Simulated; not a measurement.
## BN: convergence and level of theory in optics

Aim: to see which settings the spectrum of BN depends on, and what each costs. The cell comes from an older database entry, whose edges can differ from later determinations, mostly by under a per cent.

Program: an electronic-structure code. Level of theory: DFT, PBE, plane-wave PAW, default files, scalar-relativistic, independent-particle optical response without local fields. Results are calculated unless marked as measured.

The database entry behind the starting cell has ideal inner coordinates that were not refined, so it need not match the best structure at ambient conditions.

In doubt: masses and optical values from hybrid runs of this build are listed as unsure, which bears on optical spectra.

## 1. Starting point

It takes space group P6_3mc (No. 186, hexagonal). The conventional cell has a = 2.536 Å, b = 2.536 Å, c = 4.199 Å, α = 90.00°, β = 90.00°, γ = 120.00°. Nearest to N lie 4 B at 1.56 to 1.57 Å. Nearest to B lie 4 N at 1.56 to 1.57 Å. Farther neighbours and most contacts between anions are not listed.

## 2. Spectrum

The spectrum is a sum over vertical transitions between filled and empty bands at the fixed density, so many empty bands are needed.

Input file input.yaml:

```yaml
crystal:
  lattice:
    - [2.536, 0.0, 0.0]
    - [-1.268, 2.196240424, 0.0]
    - [0.0, 0.0, 4.199]
  atoms:
    - { symbol: "N", position: [0.3333333333, 0.6666666667, 0.875] }
    - { symbol: "N", position: [0.6666666667, 0.3333333333, 0.375] }
    - { symbol: B, position: [0.3333333333, 0.6666666667, 0.5] }
    - { symbol: B, position: [0.6666666667, 0.3333333333, 0.0] }
kpoints:
  mp_grid: { grid: [10, 10, 5] }
scf:
  occupations: { method: fixed }
hamiltonian:
  xc: pbe
  pseudopotentials: { kind: paw }
output:
  optics:
    e_range: [0, 20]
    de: 0.05
    sigma: 0.1
    nscf_kmesh: { grid: [12, 12, 6] }
    bands: { spectra_wanted_up_to: 20 }
```

Launch:

```sh
> dft run input.yaml --threads 4 --pin off --max-ram 8192MiB --backend cpu --events-out ev --progress --plain --runs-dir out
```

Numbers of over 12 decimals in the logs are rounded to 6 here.

Output:

```text
[...]
Crystal: 4 atoms, lattice volume = 23.387 Å³
Basis set: ecut = 420 eV, 465 PW (Γ)
Bands: 12, of which v1, the nominal top of the filled ones, is band 8 counted from 1 (7 counted from 0)
[...]
Space group: P63mc (ITA 186), of the structure as read, at distance tolerance 2.9e-5 Å
k-points: 42 of 500 (time reversal used)
[...]
preconditioner: auto → none  [insulator: Δε(μ)=5.397 eV  Ē_g=17.750 eV  n_scr=2 (ndim 8)  ℏωp=30.7 eV  f_vac=0.000  ε∞_Penn≈4.0]
[...]
SCF 1 converged in 7 iterations: F = -1084.470713 eV  dr2 = 8.35e-13
[...]
SCF converged after 7 iterations
Free energy (F): -1084.470713 eV
[...]
Fermi energy:    11.493935 eV
[...]
(head of the table of spectra)
# eps_inf(xx yy zz) = 4.651311 4.651311 4.820179
# eps_inf_bands = all
# eps_inf_summed_bands(xx yy zz) = 4.602343 4.602343 4.774018
# eps_inf_completed(xx yy zz) = 4.651311 4.651311 4.820179
# k_sum = mesh_cells
# eps2_relative_error = 0.0004
# eps_inf_relative_error = 0.0043
# f_sum_n_eff(xx yy zz) = 12.794870 12.794870 12.837298 of n_electrons = 16.000000
# f_sum_n_eff_momentum_only(xx yy zz) = 13.667411 13.667411 13.714273
# n_bands = 24
# n_bands_set_by = photon_energy
# valid_up_to_ev = 28.232827
# evaluated_top_ev = 55.100000
# all_electron_strengths = true
# band_completion = completed
# lanczos_steps = 5
# wanted_up_to_ev = 20.000000
# change_inside_cells = 0.0006 (estimated)
```

Elapsed: 15 s, on 4 threads of Intel Xeon Platinum 8488C (Sapphire Rapids), shared host; peak memory 0.75 GiB; 58 s of CPU time.

This step gave:

| Property | Result |
| --- | --- |
| electronic dielectric constant ε∞, mean over x, y and z (by symmetry where fewer were run) | 4.708 |
| absorption onset, first axis (α over 10⁴ cm⁻¹, or the direct gap if that lies higher) | 8.508 eV |
| main peak of Im epsilon, first axis | 10.77 eV |
| least direct gap on the mesh | 8.361 eV |
| bands summed | 24 |
| spectra valid up to | 28.23 eV |
| program's estimate of the k-sum error in Im epsilon | 0.04 % |
| electrons in the f-sum | 12.79 |

The Im ε has structure finer than the step of the table below, so its rows give means over 1 eV, whole bins alone (the curve runs from 0 to 20 eV). Peaks (eV: height): E ∥ x or y 10.8: 18.6; E ∥ z 10.7: 15.6, 13.6: 10.0.

Table of Im ε by photon energy; means over each step:

| photon energy (eV) | E ∥ x or y | E ∥ z |
| --- | --- | --- |
| 7 | 0 | 0 |
| 8 | 0.00456 | 0.0169 |
| 9 | 0.680 | 2.71 |
| 10 | 5.07 | 10.2 |
| 11 | 14.9 | 13.7 |
| 12 | 12.3 | 8.60 |
| 13 | 8.11 | 8.39 |
| 14 | 8.08 | 8.20 |
| 15 | 5.83 | 5.17 |
| 16 | 3.91 | 3.75 |
| 17 | 2.96 | 2.49 |
| 18 | 2.11 | 1.67 |
| 19 | 1.79 | 1.44 |

## 3. Base functional on a coarse mesh, 8×8×4

A hybrid is affordable only on a coarse mesh and without interpolation, so the base functional is run as a yardstick in that way too.

input.yaml, the sections that differ from step 2:

```yaml
kpoints:
  mp_grid: { grid: [6, 6, 3] }
scf:
  occupations: { method: fixed }
  n_extra_bands: 16
output:
  optics:
    e_range: [0, 12]
    de: 0.05
    sigma: 0.2
    nscf_kmesh: { grid: [8, 8, 4] }
    kdotp_interpolation: "off"
    bands: scf
# crystal, hamiltonian: as in step 2
```

Output:

```text
[...]
Crystal: 4 atoms, lattice volume = 23.387 Å³
Basis set: ecut = 420 eV, 465 PW (Γ)
Bands: 24, of which v1, the nominal top of the filled ones, is band 8 counted from 1 (7 counted from 0)
[...]
k-points: 14 of 108 (time reversal used)
[...]
SCF 1 converged in 7 iterations: F = -1084.463743 eV  dr2 = 4.88e-13
[...]
SCF converged after 7 iterations
Free energy (F): -1084.463743 eV
[...]
Fermi energy:    11.496231 eV
[...]
(head of the table of spectra)
# eps_inf(xx yy zz) = 4.615222 4.615222 4.772420
# eps_inf_bands = summed_by_request
# eps_inf_summed_bands(xx yy zz) = 4.615222 4.615222 4.772420
# k_sum = mesh_points (output.optics.kdotp_interpolation: off)
# eps_inf_relative_error = 0.0275
# f_sum_n_eff(xx yy zz) = 12.801034 12.801034 12.828852 of n_electrons = 16.000000
# f_sum_n_eff_momentum_only(xx yy zz) = 13.677214 13.677214 13.705743
# n_bands = 24
# valid_up_to_ev = 27.931323
# evaluated_top_ev = 55.100000
# all_electron_strengths = true
```

It took 0.97 s on 4 threads; peak memory 0.4 GiB.

Numbers from this step:

```
electronic dielectric constant ε∞, mean over x, y and z (by symmetry where fewer were run) : 4.668
least direct gap on the mesh                                                               : 8.357 eV
spectra valid up to                                                                        : 27.93 eV
electrons in the f-sum                                                                     : 12.80
```

The sum runs over mesh points 0.37 Å⁻¹ apart with no interpolation, so peaks are partly noise of the mesh and static values carry its error.

The runs together, line E ∥ x or y. Im ε, E ∥ x or y against photon energy; read off at these points:

| photon energy (eV) | base run | base functional on a coarse mesh, 8×8×4 |
| --- | --- | --- |
| 8.00 | 0 | 3.7e-4 |
| 8.50 | 0.0598 | 0.251 |
| 9.00 | 0.608 | 0.572 |
| 9.50 | 1.62 | 2.18 |
| 10.00 | 3.79 | 3.72 |
| 10.50 | 10.1 | 18.3 |
| 10.65 | 16.5 | 21.9 |
| 10.75 | 18.6 | 20.2 |
| 11.00 | 15.9 | 13.8 |
| 11.50 | 12.8 | 9.42 |
| 11.80 | 14.3 | 11.5 |
| 12.00 | 12.9 | 11.9 |
| 12.50 | 9.33 | - |
| 13.00 | 7.73 | - |
| 13.50 | 8.16 | - |
| 14.00 | 8.07 | - |
| 14.50 | 7.26 | - |
| 15.00 | 5.84 | - |
| 15.50 | 4.71 | - |
| 16.00 | 3.79 | - |
| 16.50 | 3.49 | - |
| 17.00 | 2.94 | - |
| 17.50 | 2.49 | - |
| 18.00 | 1.99 | - |
| 18.50 | 2.04 | - |
| 19.00 | 1.78 | - |
| 19.50 | 1.57 | - |
| 20.00 | 1.42 | - |

ε∞ goes from 4.71 to 4.67 and the least direct gap stays at 8.36 eV, in 6.5 % of the base run's time. The lines are 0.2 eV wide here and 0.1 eV there, which moves peaks by itself. This run lacks the estimate for the higher bands; the summed bands alone gave 4.66 in the other.

## 4. Hybrid HSE06

With a share of exact exchange the empty bands move up; the electron-hole attraction is still left out at this level.

This step: DFT, HSE06, plane-wave PAW, default files, scalar-relativistic, independent-particle optical response without local fields.

input.yaml, as its differences from that of step 3:

```diff
@@ -16,3 +16,3 @@
 hamiltonian:
-  xc: pbe
+  xc: hse06
   pseudopotentials: { kind: paw }
@@ -24,3 +24,2 @@
     nscf_kmesh: { grid: [8, 8, 4] }
-    kdotp_interpolation: "off"
     bands: scf
```

Output:

```text
[...]
Crystal: 4 atoms, lattice volume = 23.387 Å³
Basis set: ecut = 420 eV, 465 PW (Γ)
Bands: 24, of which v1, the nominal top of the filled ones, is band 8 counted from 1 (7 counted from 0)
[...]
k-points: 14 of 108 (time reversal used)
[...]
SCF 3 converged in 6 iterations: F = -1084.830057 eV  dr2 = 1.68e-12
[...]
SCF 4 converged in 3 iterations: F = -1084.830057 eV  dr2 = 3.74e-12
[...]
Free energy (F): -1084.830057 eV
[...]
Fermi energy:    10.637061 eV
[...]
(head of the table of spectra)
# eps_inf(xx yy zz) = 4.043914 4.043914 4.165773
# eps_inf_bands = summed_by_request
# eps_inf_summed_bands(xx yy zz) = 4.043914 4.043914 4.165773
# k_sum = mesh_points (a hybrid's exchange is known at the k-points alone)
# f_sum_n_eff(xx yy zz) = 14.263611 14.263611 14.294832 of n_electrons = 16.000000
# f_sum_n_eff_momentum_only(xx yy zz) = 12.226841 12.226841 12.247874
# n_bands = 24
# valid_up_to_ev = 26.146987
# evaluated_top_ev = 59.000000
# all_electron_strengths = true
```

Wall time 88 s (4 threads); peak memory 0.69 GiB.

This step gave:

* electronic dielectric constant ε∞, mean over x, y and z (by symmetry where fewer were run): 4.085
* least direct gap on the mesh: 10.02 eV
* spectra valid up to: 26.15 eV
* electrons in the f-sum: 14.26

The sum runs over mesh points 0.37 Å⁻¹ apart with no interpolation, so peaks are partly noise of the mesh and static values carry its error.

The Im ε, E ∥ x or y has structure finer than the step of the table below, so its rows give means over 0.5 eV, whole bins alone (the curve runs from 0 to 12 eV). Peaks (eV: height): yardstick 10.65: 21.9.

The runs together, line E ∥ x or y. The Im ε, E ∥ x or y by photon energy; means over each step:

| photon energy (eV) | yardstick | hybrid HSE06 |
| --- | --- | --- |
| 7.5 | 0 | 0 |
| 8.0 | 0.00286 | 0 |
| 8.5 | 0.231 | 0 |
| 9.0 | 0.614 | 0 |
| 9.5 | 1.89 | 2.4e-4 |
| 10.0 | 4.40 | 0.0973 |
| 10.5 | 17.0 | 0.419 |
| 11.0 | 14.4 | 1.06 |
| 11.5 | 9.83 | 2.04 |

Against “base functional on a coarse mesh, 8×8×4”: ε∞ goes from 4.67 to 4.08 and the least direct gap goes from 8.36 to 10.0 eV, at 91 times that run's time.

## 5. Functional LDA

Another local or semilocal functional on the same cell shows how much of the result is the choice of functional.

This step: DFT, LDA, plane-wave PAW, default files, scalar-relativistic, independent-particle optical response without local fields.

input.yaml, as its differences from that of step 4:

```diff
@@ -11,8 +11,7 @@
 kpoints:
-  mp_grid: { grid: [6, 6, 3] }
+  mp_grid: { grid: [10, 10, 5] }
 scf:
   occupations: { method: fixed }
-  n_extra_bands: 16
 hamiltonian:
-  xc: hse06
+  xc: lda
   pseudopotentials: { kind: paw }
@@ -20,6 +19,6 @@
   optics:
-    e_range: [0, 12]
+    e_range: [0, 20]
     de: 0.05
-    sigma: 0.2
-    nscf_kmesh: { grid: [8, 8, 4] }
-    bands: scf
+    sigma: 0.1
+    nscf_kmesh: { grid: [12, 12, 6] }
+    bands: { spectra_wanted_up_to: 20 }
```

Output:

```text
[...]
Crystal: 4 atoms, lattice volume = 23.387 Å³
Basis set: ecut = 420 eV, 465 PW (Γ)
Bands: 12, of which v1, the nominal top of the filled ones, is band 8 counted from 1 (7 counted from 0)
[...]
k-points: 42 of 500 (time reversal used)
[...]
SCF 1 converged in 7 iterations: F = -1052.858227 eV  dr2 = 2.78e-12
[...]
SCF converged after 7 iterations
Free energy (F): -1052.858227 eV
[...]
Fermi energy:    11.236235 eV
[...]
(head of the table of spectra)
# eps_inf(xx yy zz) = 4.699992 4.699992 4.864463
# eps_inf_bands = all
# eps_inf_summed_bands(xx yy zz) = 4.650425 4.650425 4.817791
# eps_inf_completed(xx yy zz) = 4.699992 4.699992 4.864463
# k_sum = mesh_cells
# eps2_relative_error = 0.0004
# eps_inf_relative_error = 0.0043
# f_sum_n_eff(xx yy zz) = 12.771280 12.771280 12.816505 of n_electrons = 16.000000
# f_sum_n_eff_momentum_only(xx yy zz) = 13.662748 13.662748 13.710959
# n_bands = 24
# n_bands_set_by = photon_energy
# valid_up_to_ev = 28.036136
# evaluated_top_ev = 54.700000
# all_electron_strengths = true
# band_completion = completed
# lanczos_steps = 5
# wanted_up_to_ev = 20.000000
# change_inside_cells = 0.0006 (estimated)
```

Elapsed: 15 s, on 4 threads; peak memory 0.75 GiB; 58 s of CPU time.

Read-outs, printed or worked out from the files:

* electronic dielectric constant ε∞, mean over x, y and z (by symmetry where fewer were run): 4.755
* absorption onset, first axis (α over 10⁴ cm⁻¹, or the direct gap if that lies higher): 8.393 eV
* main peak of Im epsilon, first axis: 10.67 eV
* least direct gap on the mesh: 8.234 eV
* spectra valid up to: 28.04 eV
* electrons in the f-sum: 12.77

The runs together, line E ∥ x or y. Im ε, E ∥ x or y against photon energy; read off at these points:

| photon energy (eV) | base run | functional LDA |
| --- | --- | --- |
| 8.0 | 0 | 0 |
| 9.0 | 0.608 | 0.725 |
| 10.0 | 3.79 | 7.13 |
| 10.6 | 14.0 | 17.9 |
| 10.8 | 18.4 | 17.4 |
| 11.0 | 15.9 | 14.1 |
| 11.8 | 14.3 | 13.7 |
| 12.0 | 12.9 | 12.1 |
| 13.0 | 7.73 | 7.71 |
| 14.0 | 8.07 | 7.83 |
| 15.0 | 5.84 | 5.79 |
| 16.0 | 3.79 | 3.77 |
| 17.0 | 2.94 | 2.86 |
| 18.0 | 1.99 | 1.98 |
| 19.0 | 1.78 | 1.74 |
| 20.0 | 1.42 | 1.38 |

ε∞ goes from 4.71 to 4.75, the least direct gap goes from 8.36 to 8.23 eV, the onset goes from 8.51 to 8.39 eV and the main peak goes from 10.8 to 10.7 eV, at about the same cost.

(Continued in part 2 of 2.)

[Logs are printed without paths, hosts, clocks, repeated set-up lines and the standing remarks that a program may print on its own settings, such as how far it seeks lower states.]

[Hosts, paths, dates, database ids (printed as entryN), source tags and the programs' standing remarks are cut or masked in the printed files.]
